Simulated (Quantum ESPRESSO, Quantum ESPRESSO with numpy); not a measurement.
# Carriers in CsBr

Wanted: the gap, valleys, effective masses and constant-relaxation-time transport of CsBr.

Method: DFT LDA, scalar-relativistic, plane waves, PseudoDojo norm-conserving pseudopotentials, in Quantum ESPRESSO 7.5.

Report form: the programs' logs are mostly left out.

The database entry behind the starting cell differs from later determinations by our own check (0.1 to 0.3 % short, probably kX units), so it need not match the best structure at ambient conditions.

## Step 1: Starting point

It takes space group Pm-3m (No. 221, cubic). The conventional cell has a = 4.286 Å, b = 4.286 Å, c = 4.286 Å, α = 90.00°, β = 90.00°, γ = 90.00°. Nearest to Cs lie 8 Br at 3.71 Å. Br has 8 Cs at 3.71 Å nearest. Farther neighbours and most contacts between anions are not listed.

## Step 2: A first look on a coarse mesh

A coarse mesh with broad smearing shows cheaply whether there is a gap and how far the cell is from rest. The later settings follow from it.

probe.in reads:

```
&CONTROL
  calculation = 'scf'
  prefix      = 'x'
  outdir      = './tmp'
  pseudo_dir  = './pseudo'
  tprnfor     = .true.
  tstress     = .true.
  verbosity   = 'high'
/
&SYSTEM
  ibrav       = 0
  nat         = 2
  ntyp        = 2
  ecutwfc     = 48.0
  occupations = 'smearing'
  smearing    = 'gaussian'
  degauss     = 0.01
/
&ELECTRONS
  conv_thr         = 1.0d-07
  mixing_beta      = 0.7
  electron_maxstep = 100
/
ATOMIC_SPECIES
 Cs    132.9055  Cs.upf
 Br     79.9040  Br.upf
CELL_PARAMETERS angstrom
     4.286000000    0.000000000    0.000000000
     0.000000000    4.286000000    0.000000000
     0.000000000    0.000000000    4.286000000
ATOMIC_POSITIONS crystal
 Cs     0.000000000   0.000000000   0.000000000
 Br     0.500000000   0.500000000   0.500000000
K_POINTS automatic
 4 4 4 0 0 0
```

Launch:

```bash
$ OMP_NUM_THREADS=1 mpirun -n 4 pw.x -nk 4 -in probe.in > probe.out
```

The job ended after 5.6 s (4 MPI ranks of Intel Xeon Platinum 8259CL at 2.50GHz (Skylake/Cascade Lake), shared host; peak memory 0.08 GiB; 21 s of CPU time).

A gap read on the k-mesh alone can miss the band edges.

This step gave:

```yaml
free_energy: -1070.8770 eV
energy_per_atom: -535.4385 eV
volume_per_atom: 39.37 Å³
pressure: -1.699 GPa
gap_on_the_ground_state_mesh: 4.132 eV
```

The cell starts stretched (-1.7 GPa), and the mesh shows a gap of 4.13 eV.

## Step 3: Ground state

The self-consistent density of the unstrained cell, on which its band runs build.

scf.in, as its differences from probe.in of step 2:

```diff
@@ -7,3 +7,2 @@
   tstress     = .true.
-  verbosity   = 'high'
 /
@@ -14,8 +13,7 @@
   ecutwfc     = 48.0
-  occupations = 'smearing'
-  smearing    = 'gaussian'
-  degauss     = 0.01
+  occupations = 'fixed'
+  nbnd        = 10
 /
 &ELECTRONS
-  conv_thr         = 1.0d-07
+  conv_thr         = 1.0d-12
   mixing_beta      = 0.7
@@ -34,2 +32,2 @@
 K_POINTS automatic
- 4 4 4 0 0 0
+ 6 6 6 0 0 0
```

Launch:

```bash
$ OMP_NUM_THREADS=1 mpirun -n 4 pw.x -nk 4 -in scf.in > scf.out
```

The job ended after 8.7 s (4 MPI ranks; peak memory 0.08 GiB).

Numbers from this step:

| Property | Result |
| --- | --- |
| free energy | -1070.8784 eV |
| energy per atom | -535.4392 eV |
| pressure | -1.705 GPa |
| gap on the ground-state mesh | 4.134 eV |

At this level the gap is 4.13 eV on the k-mesh of the self-consistent run, which can miss the band edges.

## Step 4: Band mesh and path

Transport needs the bands over the whole zone. They are solved at fixed density on 16×16×16 points, with empty bands.

nscf.in reads:

```
&CONTROL
  verbosity = 'high'
  calculation = 'nscf'
  prefix      = 'x'
  outdir      = './tmp'
  pseudo_dir  = './pseudo'
/
&SYSTEM
  nbnd = 16
  ibrav       = 0
  nat         = 2
  ntyp        = 2
  ecutwfc     = 48.0
  occupations = 'fixed'
/
&ELECTRONS
  diago_full_acc = .true.
  diago_thr_init = 1.0d-9
  conv_thr         = 1.0d-12
  mixing_beta      = 0.7
  electron_maxstep = 100
/
ATOMIC_SPECIES
 Cs    132.9055  Cs.upf
 Br     79.9040  Br.upf
CELL_PARAMETERS angstrom
     4.286000000    0.000000000    0.000000000
     0.000000000    4.286000000    0.000000000
     0.000000000    0.000000000    4.286000000
ATOMIC_POSITIONS crystal
 Cs     0.000000000   0.000000000   0.000000000
 Br     0.500000000   0.500000000   0.500000000
K_POINTS automatic
 16 16 16 0 0 0
```

Launch:

```bash
$ OMP_NUM_THREADS=1 mpirun -n 4 pw.x -nk 4 -in nscf.in > nscf.out
```

Elapsed: 59 s, on 4 MPI ranks; peak memory 0.08 GiB; 3.9 min of CPU time.

This step gave:

- gap on the band mesh: 4.134 eV

## Step 5: Curvature at the band edges

Central differences along 13 directions give the curvature at each extremum. Two step lengths are used, which the caption names.

bands.in, as its differences from nscf.in of step 4:

```diff
@@ -2,3 +2,3 @@
   verbosity = 'high'
-  calculation = 'nscf'
+  calculation = 'bands'
   prefix      = 'x'
@@ -32,3 +32,12 @@
  Br     0.500000000   0.500000000   0.500000000
-K_POINTS automatic
- 16 16 16 0 0 0
+K_POINTS crystal
+ 212
+   0.000000000  0.000000000  0.000000000 1
+   0.005457105  0.000000000  0.000000000 1
+   0.000000000  0.005457105  0.000000000 1
+   0.000000000  0.000000000  0.005457105 1
+   0.003858756  0.003858756  0.000000000 1
+   0.003858756 -0.003858756  0.000000000 1
+   0.003858756  0.000000000  0.003858756 1
+   0.003858756  0.000000000 -0.003858756 1
+      [... 204 more points cut here ...]
```

Launch:

```bash
$ OMP_NUM_THREADS=1 mpirun -n 4 pw.x -nk 4 -in bands.in > bands.out
```

Run time: 73 s. Hardware: 4 MPI ranks; peak memory 0.08 GiB; 4.8 min of CPU time.

Numbers from this step:

```
gap                             : 4.134 eV
least direct gap at the extrema : 4.134 eV
```

Principal masses from central differences at 0.008 and 0.03 1/Å; none where several bands meet, where no mass tensor could be fitted or where the gap at the point is too small for a parabola; 0.04 and 0.08 1/Å away from Γ, extrapolated to zero step, since the plane-wave count jumps with k. Band extrema:

```csv
band,point,k1,k2,k3,valleys in the zone,degeneracy,E - E_VBM (eV),direct gap there (eV),m1 (m_e),m2 (m_e),m3 (m_e),DOS mass of one valley (m_e),conductivity mass (m_e),non-parabolicity (1/eV)
conduction,Γ,0,0,0,1,1,4.134,4.134,0.291,0.291,0.291,0.291,0.291,-
conduction,M,0,-0.5,-0.5,3,1,5.005,5.01,0.322,0.647,0.647,0.513,0.484,-
valence,Γ,0,0,0,1,3,0,4.134,-,-,-,-,-,-
valence,M,0,-0.5,-0.5,3,1,-0.005,5.01,0.504,3.62,3.62,1.88,1.18,-
```

Cartesian directions of the cell. Directional masses, by row:

```csv
band,point,branch from the edge,offset from the edge (eV),m along 100 (m_e),m along 010 (m_e),m along 001 (m_e),m along 110 (m_e),m along 101 (m_e),m along 011 (m_e),m along 111 (m_e)
conduction,Γ,1,0,0.291,0.291,0.291,0.291,0.291,0.291,0.291
conduction,M,1,0,0.322,0.646,0.646,0.43,0.43,0.647,0.484
valence,Γ,1,0,4,4,4,4.01,4.01,4.01,2.2
valence,Γ,2,0,4,4,4,1.8,1.8,1.8,2.2
valence,Γ,3,0,0.415,0.415,0.415,0.475,0.475,0.475,0.5
valence,M,1,0,0.504,3.63,3.63,0.884,0.884,3.63,1.18
```

Band alignment, in eV, zero at the valence-band maximum:

```csv
,energy (eV)
conduction Γ,4.13
conduction M,5.00
valence Γ,0.00
valence Γ,0.00
valence Γ,0.00
valence M,-0.01
```

The refined gap is 4.134 eV, within a few meV of the value on the ground-state mesh. The valence top is threefold here, which spin–orbit coupling would split.

## Step 6: Transport from the interpolated bands

The bands are interpolated by star functions and summed on a fine mesh. With rigid bands and one relaxation time τ, the Seebeck coefficient is free of τ and the conductivities scale with it.

This step: DFT LDA, scalar-relativistic, plane waves, PseudoDojo norm-conserving pseudopotentials (Quantum ESPRESSO with numpy post-processing).

This step gave:

- hole density-of-states mass at 300 K: 7.84 m_e, all valleys
- electron density-of-states mass at 300 K: 0.282 m_e, all valleys; rough where light
- gap used: 4.134 eV

Rigid bands, constant relaxation time; rows that the mesh does not resolve are left out; x, y and z agree. Transport, by row, the first 40 of 48 rows:

```csv
T (K),"doping (cm^-3, + holes)",mu - E_VBM (eV),S x (uV/K),sigma/tau x (1/(Ω m s)),kappa_e/tau x (W/(m K s)),S² sigma/tau x (W/(m K² s)),"R_H, B along z (cm³/C)",Lorenz number (1e-8 V²/K²),conductivity mass (m_e),minority/majority carriers,mean S with tau ~ 1/DOS (uV/K)
300,-1.00e21,4.878,-26.5,5.74e19,4.22e14,4.03e10,-0.00641,2.45,0.491,6.20e-83,-6.4
300,-3.00e20,4.623,-23.1,2.33e19,1.71e14,1.25e10,-0.0206,2.45,0.363,4.00e-78,-0.7
300,-1.00e20,4.383,-44.7,8.25e18,5.88e13,1.65e10,-0.0624,2.38,0.342,1.30e-73,-26.5
300,-3.00e19,4.248,-87.6,2.65e18,1.76e13,2.03e10,-0.209,2.22,0.319,8.10e-71,-53.6
300,-1.00e19,4.181,-151.4,9.24e17,5.63e12,2.12e10,-0.625,2.03,0.305,3.20e-69,-108.5
300,-3.00e18,4.135,-241.1,2.83e17,1.63e12,1.65e10,-2.09,1.92,0.298,6.30e-68,-190.6
300,-1.00e18,4.102,-331.2,9.52e16,5.37e11,1.04e10,-6.26,1.88,0.296,6.80e-67,-278.2
300,-1.00e17,4.04,-527.5,9.56e15,5.34e10,2.66e9,-62.5,1.86,0.295,7.40e-65,-473.3
300,1.00e17,0.2227,967.8,1.32e15,7.17e9,1.23e9,47.2,1.81,2.14,7.40e-65,893.6
300,1.00e18,0.1632,769.4,1.32e16,7.17e10,7.80e9,4.72,1.81,2.14,7.40e-67,695.2
300,3.00e18,0.1347,674.7,3.95e16,2.15e11,1.80e10,1.57,1.81,2.14,8.30e-68,600.6
300,1.00e19,0.1035,571.1,1.32e17,7.17e11,4.30e10,0.472,1.81,2.14,7.40e-69,497
300,3.00e19,0.0749,476.8,3.95e17,2.15e12,8.97e10,0.157,1.82,2.14,8.10e-70,402.8
300,1.00e20,0.0428,374.4,1.31e18,7.15e12,1.84e11,0.0468,1.82,2.15,7.10e-71,300.7
300,3.00e20,0.0119,283.5,3.88e18,2.13e13,3.12e11,0.0154,1.83,2.18,7.10e-72,210.5
300,1.00e21,-0.0271,191.4,1.23e19,6.86e13,4.52e11,0.0044,1.85,2.28,4.70e-73,121
600,-1.00e21,4.868,-52.1,5.71e19,8.69e14,1.55e11,-0.00642,2.54,0.493,2.70e-41,9.2
600,-3.00e20,4.607,-52.2,2.27e19,3.48e14,6.20e10,-0.0208,2.55,0.372,1.40e-38,-0.4
600,-1.00e20,4.373,-86.1,8.20e18,1.11e14,6.08e10,-0.0624,2.25,0.343,3.80e-36,-51.7
600,-3.00e19,4.227,-154,2.59e18,3.20e13,6.14e10,-0.209,2.06,0.326,2.20e-34,-107.2
600,-1.00e19,4.143,-234.5,8.86e17,1.04e13,4.87e10,-0.626,1.96,0.318,3.30e-33,-181.9
600,-3.00e18,4.07,-332.6,2.69e17,3.08e12,2.97e10,-2.09,1.91,0.315,4.50e-32,-277.3
600,-1.00e18,4.01,-425.6,8.99e16,1.02e12,1.63e10,-6.27,1.9,0.314,4.30e-31,-369.4
600,-1.00e17,3.89,-623.3,9.00e15,1.02e11,3.50e9,-62.7,1.89,0.313,4.40e-29,-566.7
600,1.00e17,0.514,1060,9.96e14,8.10e9,1.12e9,39.1,1.36,2.83,4.40e-29,1010
600,1.00e18,0.3949,861.7,9.96e15,8.10e10,7.40e9,3.91,1.36,2.83,4.40e-31,811.8
600,3.00e18,0.3381,767,2.99e16,2.43e11,1.76e10,1.3,1.36,2.83,4.90e-32,717.2
600,1.00e19,0.2758,663.3,9.96e16,8.10e11,4.38e10,0.391,1.36,2.83,4.40e-33,613.5
600,3.00e19,0.2189,568.7,2.98e17,2.43e12,9.65e10,0.13,1.36,2.83,4.90e-34,519.1
600,1.00e20,0.1562,465.2,9.92e17,8.08e12,2.15e11,0.0389,1.36,2.84,4.40e-35,416.1
600,3.00e20,0.0981,371.4,2.95e18,2.41e13,4.07e11,0.0128,1.36,2.86,4.70e-36,323.7
600,1.00e21,0.0314,270.4,9.57e18,7.86e13,7.00e11,0.00369,1.37,2.94,3.90e-37,227.8
900,-1.00e21,4.848,-78.1,5.64e19,1.36e15,3.44e11,-0.00644,2.67,0.499,2.90e-27,21.6
900,-3.00e20,4.58,-84.8,2.19e19,5.25e14,1.58e11,-0.0211,2.66,0.386,3.10e-25,-9.4
900,-1.00e20,4.354,-125.3,8.05e18,1.66e14,1.26e11,-0.0626,2.29,0.35,1.70e-23,-73.8
900,-3.00e19,4.192,-203.9,2.52e18,4.73e13,1.05e11,-0.209,2.09,0.335,4.60e-22,-148.2
900,-1.00e19,4.085,-289.9,8.55e17,1.55e13,7.18e10,-0.627,2.01,0.33,5.50e-21,-231.3
900,-3.00e18,3.984,-390.4,2.58e17,4.61e12,3.94e10,-2.09,1.98,0.327,6.80e-20,-330.5
900,-1.00e18,3.896,-484.1,8.63e16,1.53e12,2.02e10,-6.27,1.97,0.327,6.30e-19,-423.8
900,-1.00e17,3.716,-682.1,8.63e15,1.53e11,4.02e9,-62.7,1.97,0.326,6.40e-17,-621.6
```

Mean of the diagonal. The Seebeck coefficient by p-type doping:

```csv
p-type doping (cm^-3),300 K (μV/K),600 K (μV/K),900 K (μV/K)
1.0e17,968,1060,1099
1.0e18,769,862,900
3.0e18,675,767,806
1.0e19,571,663,702
3.0e19,477,569,607
1.0e20,374,465,504
3.0e20,284,371,409
1.0e21,191,270,306
```

The density of states has structure finer than the step of the table below, so its rows give means over 0.2 eV, whole bins alone (the curve runs from -1.5 to 5.62 eV). Peaks (eV: height): -0.82: 7.83, -0.18: 11.3.

Table of density of states by energy, zero at the valence-band maximum; means over each step:

```csv
energy (eV),density of states (states/eV/cell)
-1.4,0.139
-1.2,1.20
-1.0,3.75
-0.8,6.27
-0.6,4.45
-0.4,4.59
-0.2,7.97
0.0,1.62
0.2,0
0.4,0
0.6,0
0.8,0
1.0,0
1.2,0
1.4,0
1.6,0
1.8,0
2.0,0
2.2,0
2.4,0
2.6,0
2.8,0
3.0,0
3.2,0
3.4,0
3.6,0
3.8,0
4.0,0
4.2,0.0196
4.4,0.0532
4.6,0.0803
4.8,0.280
5.0,0.536
5.2,1.01
5.4,1.71
```

Settings: bands on 16×16×16 points, 1115 star functions (5 a point), sums on 96×96×96; no shift of the gap.

The thermal density-of-states mass of electrons, 0.28 mₑ, agrees with 0.29 mₑ from the curvature and the valley count.

## Step 7: Outcome

```
gap                                                      : 4.134 eV, direct
valence-band maximum                                     : Γ
conduction-band minimum                                  : Γ
electron masses (mₑ)                                     : 0.291, 0.291, 0.291
hole masses along [100], from the top branch down (mₑ)   : 4, 4, 0.415
hole masses along [111], from the top branch down (mₑ)   : 2.2, 2.2, 0.5
Seebeck coefficient at 300 K, n-type 1e19 cm⁻³ (x, y, z) : -151, -151, -151 µV/K
Seebeck coefficient at 300 K, p-type 1e19 cm⁻³ (x, y, z) : 571, 571, 571 µV/K
```

What this shows: CsBr has a direct gap of 4.13 eV at this level, from Γ to Γ, with conductivity masses of 0.29 mₑ (from the curvature) for electrons and 2.1 mₑ (thermal average) for holes. The conduction valley is nearly isotropic. The valence top is 3-fold degenerate, so holes have several branches whose masses depend on direction. Spin–orbit coupling, left out here, would split a branch off, which lowers the hole density of states and the p-type Seebeck coefficient. At 1e20 cm⁻³ and 300 K the power factor over τ is larger for holes, by a factor of 11; equal relaxation times are assumed, which favours heavy bands. Between 1e17 and 1e18 cm⁻³ the Seebeck coefficient of holes falls by 198 µV/K, the (k/e) ln 10 = 198 µV/K a decade of a non-degenerate gas. Holes in wide-gap halides tend to trap themselves and hop, and such crystals are hard to dope, so the p-type rows are formal. Semilocal functionals usually give gaps that are too small, and light masses that are too light along with them. Spin–orbit coupling is left out, which can shift and split bands of the heavier elements.

[Launcher and loader lines and one remark on files are left out of these logs.]

[Logs are printed without paths, hosts, clocks, repeated set-up lines and the standing remarks that a program may print on its own settings, such as how far it seeks lower states.]

[Hosts, paths, dates, database ids (printed as entryN), source tags and the programs' standing remarks are cut or masked in the printed files.]
